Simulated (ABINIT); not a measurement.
An input for ABINIT 10.8.3 (CsSnBr3 (Pm-3m)):

```
acell 3*1.0 Angstrom
rprim 
  5.839005610000 0.000000000000 0.000000000000
  0.000000000000 5.839005610000 0.000000000000
  0.000000000000 0.000000000000 5.839005610000
ntypat 3
znucl 55 50 35
natom 5
typat 1 2 3 3 3
xred 
  0.000000000000 0.000000000000 0.000000000000
  0.500000000000 0.500000000000 0.500000000000
  0.500000000000 0.000000000000 0.500000000000
  0.500000000000 0.500000000000 0.000000000000
  0.000000000000 0.500000000000 0.500000000000
pp_dirpath "pseudos"
pseudos "Cs.upf, Sn.upf, Br.upf"
ecut 32
ngkpt 2 2 2
nshiftk 1
shiftk 0 0 0
kptopt 1
chksymbreak 0
istwfk *1
occopt 1
irdwfk 1
optdriver 4
nband 172
gwcalctyp 0
ecutsigx 24
symsigma 1
nkptgw 2
kptgw 
  0.5000000000 0.5000000000 0.5000000000
  0.0000000000 0.0000000000 0.0000000000
bdgw 
  19 25
  20 25
ecuteps 4.8
irdscr 1
ppmodel 1
ecutwfn 24
indata_prefix "in"
outdata_prefix "out"
tmpdata_prefix "tmp"
```

```sh
OMP_NUM_THREADS=1 mpirun -n 8 abinit run.abi > log
```

Q: Estimate wall time and host memory on 8 MPI ranks of Intel Xeon Platinum 8488C (Sapphire Rapids), shared host.

It took 34 s; on shared hardware allow 17 s to 69 s. Peak host memory was 2.7 GiB.

[Paths, hosts, dates, memory and timing lines, banners, echoed tables and standing remarks are left out of the program output.]

[Logs are printed without paths, hosts, clocks, repeated set-up lines and the standing remarks that a program may print on its own settings, such as how far it seeks lower states.]

[Runs of the session that timed out or met a known fault of the program may be left out.]

[Hosts, paths, dates, database ids (printed as entryN), source tags and the programs' standing remarks are cut or masked in the printed files.]

[G0W0 gaps are taken among the corrected bands and points alone; a level outside them can change the order at an edge.]

[Where the unnamed code stands beside ABINIT at settings called matched, ABINIT's density can come from a denser mesh and the files from another edition; pairs whose starting gaps differed by over 0.03 eV were left out, so agreement reads better than it is.]
